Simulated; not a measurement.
# Electron–phonon scattering in GePd (Pnma)

Aim: how strongly do electrons couple to phonons in GePd (Pnma), and what resistivity does that give?

Calculated with an electronic-structure code; DFT LDA, scalar-relativistic, plane waves, PAW; PAW set soft_1.

**What experiment says.**

For PdGe (polycrystalline, solid-state reaction), “Strong Electron-Phonon Coupling Superconductivity Induced by a Low-lying Phonon in IrGe” (2018, arxiv:1803.07238) gives, by low-temperature specific heat fit below 6 K: Sommerfeld coefficient γ (normal-state electronic coefficient, per mol formula unit) 1.45 mJ/(mol K²).

This is a report of a sequence of runs, with most program output left out.

**1. Set-up**

Symmetry: Pnma, No. 62, orthorhombic system. The conventional cell has a = 5.782 Å, b = 3.481 Å, c = 6.259 Å, α = 90.00°, β = 90.00°, γ = 90.00°. Nearest to Ge lie 5 Pd at 2.36 to 2.63 Å. Nearest to Pd lie 5 Ge at 2.36 to 2.63 Å. Farther neighbours are not listed.

**2. Rough relaxation**

Large forces or a large pressure at the start call for a first relaxation with loose thresholds.

input.yaml

```yaml
crystal:
  lattice:
    - [5.782, 0.0, 0.0]
    - [0.0, 3.481, 0.0]
    - [0.0, 0.0, 6.259]
  atoms:
    - { symbol: Ge, position: [0.81, 0.75, 0.575] }
    - { symbol: Ge, position: [0.19, 0.25, 0.425] }
    - { symbol: Ge, position: [0.69, 0.25, 0.075] }
    - { symbol: Ge, position: [0.31, 0.75, 0.925] }
    - { symbol: Pd, position: [0.995, 0.75, 0.166] }
    - { symbol: Pd, position: [0.005, 0.25, 0.834] }
    - { symbol: Pd, position: [0.505, 0.25, 0.666] }
    - { symbol: Pd, position: [0.495, 0.75, 0.334] }
kpoints:
  mp_grid: { grid: [4, 6, 4] }
hamiltonian:
  xc: lda
  pseudopotentials: { kind: paw, paw: { folder: soft_1 }, xc_functional: pbe }
scf:
  occupations: { method: gaussian, width: 0.1 }
output:
  forces: true
  stress: true
  eigenvalues: true
relax:
  adjacent_minimum: "off"
  f_tol: 0.05
  max_steps: 80
  cell: { stress_tol: 0.5 }
```

Run with:

```sh
$ dft run input.yaml --threads 4 --pin off --max-ram 20480MiB --backend cpu --events-out ev --progress --plain --runs-dir out
```

It took 35 s on 4 threads of Arm Neoverse V2, shared host; peak memory 0.66 GiB; 2.3 min of CPU time.

Step by step:

| step | energy less that of the first step (eV) | largest force component (eV/Å) | pressure (GPa) | volume (Å³) |
| --- | --- | --- | --- | --- |
| 1 | 0.0000 | 2.1920 | -0.42 | 125.98 |
| 2 | -0.6337 | 0.3012 | 3.48 | 121.02 |
| 3 | -0.6928 | 0.0854 | -1.78 | 124.65 |
| 4 | -0.7023 | 0.0228 | -0.60 | 123.79 |
| 5 | -0.7048 | 0.0119 | 0.01 | 123.33 |
| 6* | -0.7040 | 0.0120 | 0.01 | 123.33 |

Relaxation steps marked * repeat the geometry before them on a plane-wave basis chosen anew for their cell, so energy and pressure can jump there.

The run keeps the 8 symmetry operations that it works with, so distortions that break them were not tested.

| conventional cell, symmetrised | before | after | change |
| --- | --- | --- | --- |
| a (Å) | 5.782 | 5.709 | -1.3 % |
| b (Å) | 3.481 | 3.508 | +0.8 % |
| c (Å) | 6.259 | 6.159 | -1.6 % |
| volume (Å³/atom) | 15.75 | 15.42 | -2.1 % |

The atoms that moved most (Å, as changes of fractional coordinates times the final cell):

```csv
atom,dx,dy,dz,length
Pd5,0.000,0.000,0.145,0.145
Pd8,0.000,0.000,-0.145,0.145
Pd7,0.000,0.000,0.145,0.145
Pd6,0.000,0.000,-0.145,0.145
Ge2,-0.029,0.000,-0.027,0.039
Ge4,0.029,0.000,-0.027,0.039
Ge3,-0.029,0.000,0.027,0.039
Ge1,0.029,0.000,0.027,0.039
```

Numbers from this step:

| Property | Result |
| --- | --- |
| pressure | 0.009328 GPa |
| volume per atom | 15.42 Å³/atom |
| metallic on mesh | yes |
| gap on the k-mesh | 0 eV |

The largest force is now 0.012 eV/Å and the largest stress component 0.050 GPa.

**3. Relaxing cell and atoms**

Lattice constant and positions set the bands and the force constants, so the cell is relaxed first.

input.yaml, the sections that differ from step 2:

```yaml
crystal:
  lattice:
    - [5.7085180906, 0.0, 0.0]
    - [0.0, 3.5077304589, 0.0]
    - [0.0, 0.0, 6.1593148631]
  atoms:
    - { symbol: Ge, position: [0.8149948457, 0.75, 0.57940295] }
    - { symbol: Ge, position: [0.1850051543, 0.25, 0.42059705] }
    - { symbol: Ge, position: [0.6850051543, 0.25, 0.07940295] }
    - { symbol: Ge, position: [0.3149948457, 0.75, 0.92059705] }
    - { symbol: Pd, position: [0.995004059, 0.75, 0.189464527] }
    - { symbol: Pd, position: [0.004995941, 0.25, 0.810535473] }
    - { symbol: Pd, position: [0.504995941, 0.25, 0.689464527] }
    - { symbol: Pd, position: [0.495004059, 0.75, 0.310535473] }
kpoints:
  mp_grid: { grid: [4, 8, 4] }
relax:
  adjacent_minimum: "off"
  f_tol: 0.005
  max_steps: 80
  cell: { stress_tol: 0.05 }
# hamiltonian, scf, output: as in step 2
```

Wall time 29 s (4 threads); peak memory 0.7 GiB; 1.8 min of CPU time.

Relaxation path:

| step | energy less that of the first step (eV) | largest force component (eV/Å) | pressure (GPa) | volume (Å³) |
| --- | --- | --- | --- | --- |
| 1 | 0.0000 | 0.0163 | 0.06 | 123.33 |
| 2 | -0.0006 | 0.0133 | -0.02 | 123.38 |
| 3 | -0.0007 | 0.0037 | 0.01 | 123.34 |
| 4 | -0.0007 | 0.0037 | 0.01 | 123.34 |

The log counts 1 steps on a newly chosen plane-wave basis, not all of them marked here; energy and pressure can jump at such steps.

| conventional cell, symmetrised | before | after | change |
| --- | --- | --- | --- |
| a (Å) | 5.709 | 5.708 | -0.0 % |
| b (Å) | 3.508 | 3.497 | -0.3 % |
| c (Å) | 6.159 | 6.179 | +0.3 % |
| volume (Å³/atom) | 15.42 | 15.42 | +0.0 % |

Final coordinates:

```cif
data_structure
_symmetry_space_group_name_H-M 'P 1'
_symmetry_Int_Tables_number 1
_cell_length_a 5.7082
_cell_length_b 3.4973
_cell_length_c 6.1786
_cell_angle_alpha 90.000
_cell_angle_beta 90.000
_cell_angle_gamma 90.000
_cell_volume 123.34
loop_
_atom_site_label
_atom_site_type_symbol
_atom_site_fract_x
_atom_site_fract_y
_atom_site_fract_z
_atom_site_occupancy
Ge1 Ge 0.81506 0.75000 0.57839 1
Ge2 Ge 0.18494 0.25000 0.42161 1
Ge3 Ge 0.68494 0.25000 0.07839 1
Ge4 Ge 0.31506 0.75000 0.92161 1
Pd5 Pd 0.99496 0.75000 0.18967 1
Pd6 Pd 0.00504 0.25000 0.81033 1
Pd7 Pd 0.50504 0.25000 0.68967 1
Pd8 Pd 0.49496 0.75000 0.31033 1
```

Numbers from this step:

```
pressure : 0.01149 GPa
```

The largest force is now 0.0037 eV/Å and the largest stress component 0.020 GPa.

**4. Relaxing tightly for phonons**

Phonons are second derivatives about the minimum, so the remaining forces must be small: the thresholds are tightened.

input.yaml

```yaml
crystal:
  lattice:
    - [5.7082241702, 0.0, 0.0]
    - [0.0, 3.497267624, 0.0]
    - [0.0, 0.0, 6.1786161577]
  atoms:
    - { symbol: Ge, position: [0.8150561281, 0.75, 0.578393194] }
    - { symbol: Ge, position: [0.1849438719, 0.25, 0.421606806] }
    - { symbol: Ge, position: [0.6849438719, 0.25, 0.078393194] }
    - { symbol: Ge, position: [0.3150561281, 0.75, 0.921606806] }
    - { symbol: Pd, position: [0.994963278, 0.75, 0.1896685265] }
    - { symbol: Pd, position: [0.005036722, 0.25, 0.8103314735] }
    - { symbol: Pd, position: [0.505036722, 0.25, 0.6896685265] }
    - { symbol: Pd, position: [0.494963278, 0.75, 0.3103314735] }
kpoints:
  mp_grid: { grid: [6, 8, 5] }
hamiltonian:
  xc: lda
  pseudopotentials: { kind: paw, paw: { folder: soft_1 }, xc_functional: pbe }
scf:
  occupations: { method: methfessel_paxton, width: 0.2 }
output:
  forces: true
  stress: true
  eigenvalues: true
relax:
  adjacent_minimum: "off"
  f_tol: 0.001
  max_steps: 60
  cell: { stress_tol: 0.01 }
```

Wall time 60 s (4 threads); peak memory 0.78 GiB; 3.9 min of CPU time.

Step by step:

```
step  energy less that of the first step (eV)  largest force component (eV/Å)  pressure (GPa)  volume (Å³)
   1                                   0.0000                          0.0309            0.16       123.34
   2                                  -0.0010                          0.0128           -0.08       123.55
   3                                  -0.0017                          0.0129            0.03       123.49
   4                                  -0.0017                          0.0044           -0.01       123.54
   5                                  -0.0018                          0.0025           -0.01       123.53
   6                                  -0.0018                          0.0004            0.00       123.52
   7                                  -0.0018                          0.0004            0.00       123.52
```

The log counts 1 steps on a newly chosen plane-wave basis, not all of them marked here; energy and pressure can jump at such steps.

| conventional cell, symmetrised | before | after | change |
| --- | --- | --- | --- |
| a (Å) | 5.708 | 5.689 | -0.3 % |
| b (Å) | 3.497 | 3.530 | +0.9 % |
| c (Å) | 6.179 | 6.151 | -0.4 % |
| volume (Å³/atom) | 15.42 | 15.44 | +0.1 % |

The atoms that moved most (Å, as changes of fractional coordinates times the final cell):

```csv
atom,dx,dy,dz,length
Ge3,0.003,0.000,0.012,0.012
Ge1,-0.003,0.000,0.012,0.012
Ge2,0.003,0.000,-0.012,0.012
Ge4,-0.003,0.000,-0.012,0.012
```

Numbers from this step:

| Property | Result |
| --- | --- |
| pressure | 0.002484 GPa |
| volume per atom | 15.44 Å³/atom |

The largest force is now 3.5e-4 eV/Å and the largest stress component 0.0034 GPa, small enough for phonons.

**5. Electron–phonon run: q 2×2×1, k 4×4×3, scattering 8×8×8**

The cheapest meshes give a first estimate and the cost of a run.

input.yaml

```yaml
crystal:
  lattice:
    - [5.6892133199, 0.0, 0.0]
    - [0.0, 3.5298161034, 0.0]
    - [0.0, 0.0, 6.1509037958]
  atoms:
    - { symbol: Ge, position: [0.8145565329, 0.75, 0.580282029] }
    - { symbol: Ge, position: [0.1854434671, 0.25, 0.419717971] }
    - { symbol: Ge, position: [0.6854434671, 0.25, 0.080282029] }
    - { symbol: Ge, position: [0.3145565329, 0.75, 0.919717971] }
    - { symbol: Pd, position: [0.9947694176, 0.75, 0.189443316] }
    - { symbol: Pd, position: [0.0052305824, 0.25, 0.810556684] }
    - { symbol: Pd, position: [0.5052305824, 0.25, 0.689443316] }
    - { symbol: Pd, position: [0.4947694176, 0.75, 0.310556684] }
kpoints:
  mp_grid: { grid: [4, 4, 3] }
hamiltonian:
  xc: lda
  pseudopotentials: { kind: paw, paw: { folder: soft_1 }, xc_functional: pbe }
scf:
  occupations: { method: methfessel_paxton, width: 0.2 }
output:
  eigenvalues: true
phonons:
  method: dfpt
  qmesh: [2, 2, 1]
  temperatures: { t_max: 1000, t_step: 50 }
  qpath:
    path:
      - [[0.0, 0.0, 0.0], [0.5, 0.0, 0.0], [0.5, 0.5, 0.0], [0.0, 0.5, 0.0], [0.0, 0.0, 0.0], [0.0, 0.0, 0.5], [0.5, 0.0, 0.5], [0.5, 0.5, 0.5], [0.0, 0.5, 0.5], [0.0, 0.0, 0.5]]
      - [[0.5, 0.0, 0.0], [0.5, 0.0, 0.5]]
      - [[0.0, 0.5, 0.0], [0.0, 0.5, 0.5]]
      - [[0.5, 0.5, 0.0], [0.5, 0.5, 0.5]]
    npoints: 10
  electrical_resistivity:
    mesh: [8, 8, 8]
    temperatures: [20.0, 50.0, 80.0, 100.0, 150.0, 200.0, 273.0, 300.0, 400.0, 500.0, 600.0, 800.0]
  superconductivity: { mesh: [8, 8, 8], eliashberg_equations: false }
  electron_occupations: "off"
```

Elapsed: 8.7 min, on 4 threads; peak memory 3.7 GiB; 32 min of CPU time.

This step gave:

```yaml
zero_point_energy: 0.2261 eV/cell
share_of_imaginary_modes_in_the_plain_interpolation_between_solved_wavevectors: 0
highest_frequency_solved_or_plainly_interpolated: 247.0 cm⁻¹
debye_temperature_second_moment: 301 K
resistivity_at_300_k: 15.74 μΩ cm, mean of the axes
coupling_constant_lambda: 0.311
density_of_states_at_the_fermi_level: 1.018 states/eV a spin and cell
log_mean_phonon_energy_omega_log: 13.13 meV
transport_coupling_constant_lambda_tr: 0.3533, 0.3702, 0.3087 (xx, yy, zz)
drude_plasma_energy: 5.196, 5.275, 4.581 eV (xx, yy, zz)
resistivity_times_mean_free_path: 13.97, 14.15, 18.38 × 10⁻¹⁶ Ω m² (xx, yy, zz)
second_moment_phonon_energy_omega: 15.49 meV
```

The Eliashberg function α²F has structure finer than the step of the table below, so its rows give means over 1 meV, whole bins alone (the curve runs from 0.12 to 30.5 meV). Peaks (meV: height): α²F 8.3: 0.173, 9.9: 0.187, 12.6: 0.177, 14.0: 0.175, 15.7: 0.139, 17.1: 0.144, 20.9: 0.111; α²F tr 8.3: 0.221, 9.9: 0.228, 12.6: 0.194, 14.0: 0.199, 15.7: 0.150, 17.1: 0.158, 29.5: 0.108.

The Eliashberg function α²F by phonon energy; means over each step:

```
phonon energy (meV)      α²F   α²F tr
                  1        0        0
                  2   1.4e-4   7.0e-5
                  3   7.8e-4   4.2e-4
                  4  0.00213  0.00130
                  5  0.00460  0.00324
                  6  0.00884  0.00712
                  7   0.0216   0.0221
                  8    0.142    0.183
                  9    0.131    0.160
                 10    0.149    0.177
                 11   0.0837   0.0931
                 12    0.148    0.162
                 13    0.139    0.153
                 14    0.154    0.175
                 15    0.120    0.135
                 16    0.116    0.123
                 17    0.128    0.141
                 18   0.0814   0.0899
                 19   0.0710   0.0748
                 20   0.0709   0.0703
                 21    0.100   0.0936
                 22   0.0517   0.0475
                 23   0.0386   0.0390
                 24   0.0520   0.0478
                 25   0.0619   0.0567
                 26   0.0680   0.0674
                 27   0.0671   0.0621
                 28   0.0772   0.0743
                 29   0.0911   0.0879
                 30   0.0413   0.0403
```

Resistivity, by row:

| T (K) | ρ_xx (μΩ cm) | ρ_yy | ρ_zz | ρ by Ziman's lowest order, mean | ρ by relaxation times, mean | within 2 % of the coarser mesh |
| --- | --- | --- | --- | --- | --- | --- |
| 20 | 0.03265 | 0.04366 | 0.04293 | 0.08469 | 0.04222 | no |
| 50 | 0.9639 | 1.164 | 1.148 | 1.347 | 1.013 | no |
| 80 | 2.669 | 2.931 | 3.093 | 3.165 | 2.661 | no |
| 100 | 3.872 | 4.129 | 4.453 | 4.41 | 3.819 | no |
| 150 | 6.791 | 7.023 | 7.744 | 7.458 | 6.641 | no |
| 200 | 9.592 | 9.802 | 10.89 | 10.41 | 9.349 | no |
| 273 | 13.59 | 13.76 | 15.33 | 14.64 | 13.2 | no |
| 300 | 15.05 | 15.21 | 16.95 | 16.2 | 14.6 | no |
| 400 | 20.48 | 20.55 | 22.89 | 21.93 | 19.79 | no |
| 500 | 25.94 | 25.9 | 28.8 | 27.69 | 24.97 | no |
| 600 | 31.44 | 31.27 | 34.7 | 33.48 | 30.18 | no |
| 800 | 42.6 | 42.13 | 46.49 | 45.18 | 40.68 | no |

By its own test the run is not converged in the mesh. λ = 0.311 and 15.7 μΩ cm at 300 K. The run's own test puts 16 % between its two finest meshes on the component of the resistivity at 300 K that moves most, so it is not converged.

**6. Resistivity: q 2×2×1, k 4×6×4, scattering 8×12×8**

The next rung changes the k mesh of the density and its response; the scattering mesh, which samples the Fermi surface.

Changes to input.yaml since step 5:

```diff
@@ -15,3 +15,3 @@
 kpoints:
-  mp_grid: { grid: [4, 4, 3] }
+  mp_grid: { grid: [4, 6, 4] }
 hamiltonian:
@@ -35,5 +35,4 @@
   electrical_resistivity:
-    mesh: [8, 8, 8]
+    mesh: [8, 12, 8]
     temperatures: [20.0, 50.0, 80.0, 100.0, 150.0, 200.0, 273.0, 300.0, 400.0, 500.0, 600.0, 800.0]
-  superconductivity: { mesh: [8, 8, 8], eliashberg_equations: false }
-  electron_occupations: "off"
+  superconductivity: { mesh: [8, 12, 8] }
```

Run time: 12 min. Hardware: 4 threads; peak memory 2.1 GiB.

This step gave:

```
zero point energy                                 : 0.2312 eV/cell
highest frequency, solved or plainly interpolated : 249.6 cm⁻¹
Debye temperature (second moment)                 : 306 K
resistivity at 300 K                              : 13.87 μΩ cm, mean of the axes
coupling constant λ                               : 0.2763
density of states at the Fermi level              : 1.016 states/eV a spin and cell
log mean phonon energy ħω_log                     : 14.27 meV
transport coupling constant λ_tr                  : 0.3194, 0.3208, 0.2751 (xx, yy, zz)
Drude plasma energy                               : 5.298, 5.356, 4.454 eV (xx, yy, zz)
resistivity times mean free path                  : 13.24, 14.18, 19.71 × 10⁻¹⁶ Ω m² (xx, yy, zz)
second-moment phonon energy ħω₂                   : 16.46 meV
```

Some states were left unconverged by the eigensolver. By its own test the run is not converged in the mesh. λ = 0.276 and 13.9 μΩ cm at 300 K, against 0.311 and 15.7 in the run with q 2×2×1, k 4×4×3, scattering 8×8×8 (-11.2 % and -11.9 %). N(E_F) moves by -0.2 % and the coupling-weighted phonon energy by +6.3 %; λ goes as N/ω², which would give -11.6 % if the matrix elements stayed. The run's own test puts 21 % between its two finest meshes on the component of the resistivity at 300 K that moves most, more than that change. By the run's own test λ moves by 10 % between its two finest scattering meshes.

**7. Resistivity: scattering mesh 12×16×8**

The next rung changes the scattering mesh, which samples the Fermi surface.

Changes to input.yaml since step 6:

```diff
@@ -35,4 +35,4 @@
   electrical_resistivity:
-    mesh: [8, 12, 8]
+    mesh: [12, 16, 8]
     temperatures: [20.0, 50.0, 80.0, 100.0, 150.0, 200.0, 273.0, 300.0, 400.0, 500.0, 600.0, 800.0]
-  superconductivity: { mesh: [8, 12, 8] }
+  superconductivity: { mesh: [12, 16, 8] }
```

Elapsed: 16 min, on 4 threads; peak memory 3.8 GiB.

This step gave:

```
resistivity at 300 K                 : 13.76 μΩ cm, mean of the axes
coupling constant λ                  : 0.2705
density of states at the Fermi level : 0.9963 states/eV a spin and cell
transport coupling constant λ_tr     : 0.3084, 0.3189, 0.2696 (xx, yy, zz)
Drude plasma energy                  : 5.213, 5.441, 4.401 eV (xx, yy, zz)
resistivity times mean free path     : 13.73, 13.78, 20.42 × 10⁻¹⁶ Ω m² (xx, yy, zz)
second-moment phonon energy ħω₂      : 16.47 meV
```

Solved on the 2×2×1 mesh alone; all other wavevectors are interpolated, and an axis with one point has no dispersion of its own. Phonon branches along the path, in cm⁻¹:

| point | branch 1 | branch 2 | branch 3 | branch 4 | branch 21 | branch 22 | branch 23 | branch 24 |
| --- | --- | --- | --- | --- | --- | --- | --- | --- |
| Γ | 0 | 0 | 0 | 91 | 228 | 237 | 237 | 250 |
| halfway | 41 | 43 | 69 | 94 | 226 | 237 | 240 | 247 |
| X | 74 | 74 | 81 | 81 | 232 | 232 | 243 | 243 |
| halfway | 70 | 70 | 90 | 90 | 229 | 229 | 238 | 238 |
| S | 82 | 82 | 82 | 82 | 231 | 231 | 231 | 231 |
| halfway | 78 | 78 | 91 | 91 | 226 | 226 | 236 | 236 |
| Y | 80 | 80 | 97 | 97 | 224 | 224 | 239 | 239 |
| halfway | 60 | 65 | 89 | 92 | 223 | 231 | 238 | 244 |
| Γ | 0 | 0 | 0 | 91 | 228 | 237 | 237 | 250 |
| halfway | 29 | 35 | 58 | 78 | 229 | 239 | 240 | 246 |
| Z | 56 | 56 | 68 | 68 | 236 | 236 | 242 | 242 |
| halfway | 67 | 67 | 68 | 68 | 233 | 233 | 242 | 242 |
| U | 78 | 78 | 82 | 82 | 231 | 231 | 241 | 241 |
| halfway | 86 | 86 | 87 | 87 | 229 | 229 | 237 | 237 |
| R | 81 | 81 | 81 | 81 | 228 | 228 | 228 | 228 |
| halfway | 75 | 75 | 82 | 82 | 229 | 229 | 232 | 232 |
| T | 74 | 74 | 80 | 80 | 230 | 230 | 233 | 233 |
| halfway | 70 | 70 | 87 | 87 | 232 | 232 | 237 | 237 |
| Z | 56 | 56 | 68 | 68 | 236 | 236 | 242 | 242 |
| jump to X | 74 | 74 | 81 | 81 | 232 | 232 | 243 | 243 |
| halfway | 77 | 77 | 79 | 79 | 231 | 231 | 242 | 242 |
| U | 78 | 78 | 82 | 82 | 231 | 231 | 241 | 241 |
| jump to Y | 80 | 80 | 97 | 97 | 224 | 224 | 239 | 239 |
| halfway | 77 | 77 | 87 | 87 | 223 | 223 | 238 | 238 |
| T | 74 | 74 | 80 | 80 | 230 | 230 | 233 | 233 |
| jump to S | 82 | 82 | 82 | 82 | 231 | 231 | 231 | 231 |

Some states were left unconverged by the eigensolver. By its own test the run is not converged in the mesh. λ = 0.271 and 13.8 μΩ cm at 300 K, against 0.276 and 13.9 in the run with q 2×2×1, k 4×6×4, scattering 8×12×8 (-2.1 % and -0.8 %).

(Part 1 of 2 ends here.)

[Logs are printed without paths, hosts, clocks, repeated set-up lines and the standing remarks that a program may print on its own settings, such as how far it seeks lower states.]

[Hosts, paths, dates, database ids (printed as entryN), source tags and the programs' standing remarks are cut or masked in the printed files.]
